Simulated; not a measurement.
```json
{"subject": "Mn3Al10 (P6_3/mmc) as a reference phase", "lattice_ang": [[7.5032, 0.0, 0.0], [-3.7516, 6.498, 0.0], [0.0, 0.0, 7.8392]], "atoms": [["Mn", 0.1185, 0.237, 0.25], ["Mn", 0.8815, 0.1185, 0.75], ["Mn", 0.237, 0.1185, 0.75], ["Mn", 0.763, 0.8815, 0.25], ["Mn", 0.1185, 0.8815, 0.25], ["Mn", 0.8815, 0.763, 0.75], ["Al", 1.0, 1.0, 1.0], ["Al", 1.0, 1.0, 0.5], ["Al", 0.4567, 0.9134, 0.25], ["Al", 0.5433, 0.4567, 0.75], ["Al", 0.9134, 0.4567, 0.75], ["Al", 0.0866, 0.5433, 0.25], ["Al", 0.4567, 0.5433, 0.25], ["Al", 0.5433, 0.0866, 0.75], ["Al", 0.2022, 0.4045, 0.9374], ["Al", 0.7978, 0.2022, 0.4374], ["Al", 0.4045, 0.2022, 0.4374], ["Al", 0.5955, 0.7978, 0.9374], ["Al", 0.2022, 0.7978, 0.9374], ["Al", 0.7978, 0.5955, 0.0626], ["Al", 0.7978, 0.2022, 0.0626], ["Al", 0.7978, 0.5955, 0.4374], ["Al", 0.4045, 0.2022, 0.0626], ["Al", 0.5955, 0.7978, 0.5626], ["Al", 0.2022, 0.4045, 0.5626], ["Al", 0.2022, 0.7978, 0.5626]], "method": "plane-wave PAW DFT, r2SCAN; relaxation of a reference phase for chemical potentials; PAW set soft_1", "program": "unnamed code", "settings": "cutoff 500 eV, 6×6×5 k-mesh, smearing width 0.05 eV, PAW set soft 1, starting moments on Mn, summing to 24 μB", "cost": "1 run, 4.4 min in all on 4 threads of Arm Neoverse V2, shared host (the runs of this entry)", "notes": "In doubt: warnings of the run leave room for a lower electronic state, so energies may not be the lowest and differences between runs may mislead. The run is spin-polarised, with a total moment of 10.64 μB a cell (absolute 15.47). The program’s warnings: other magnetic order.", "results": {"formation_energy_from_mn_gamma_mn_layered_antiferromagnet_and_al_fcc": "-0.209 eV/atom", "volume_per_atom_start_and_end": "14.66 and 14.70 Å³", "cell_vectors_at_the_end_lengths": "7.503, 7.503, 7.839 Å", "total_moment_per_atom": "0.41 μB"}}
```

[Logs are printed without paths, hosts, clocks, repeated set-up lines and the standing remarks that a program may print on its own settings, such as how far it seeks lower states.]

[Hosts, paths, dates, database ids (printed as entryN), source tags and the programs' standing remarks are cut or masked in the printed files.]
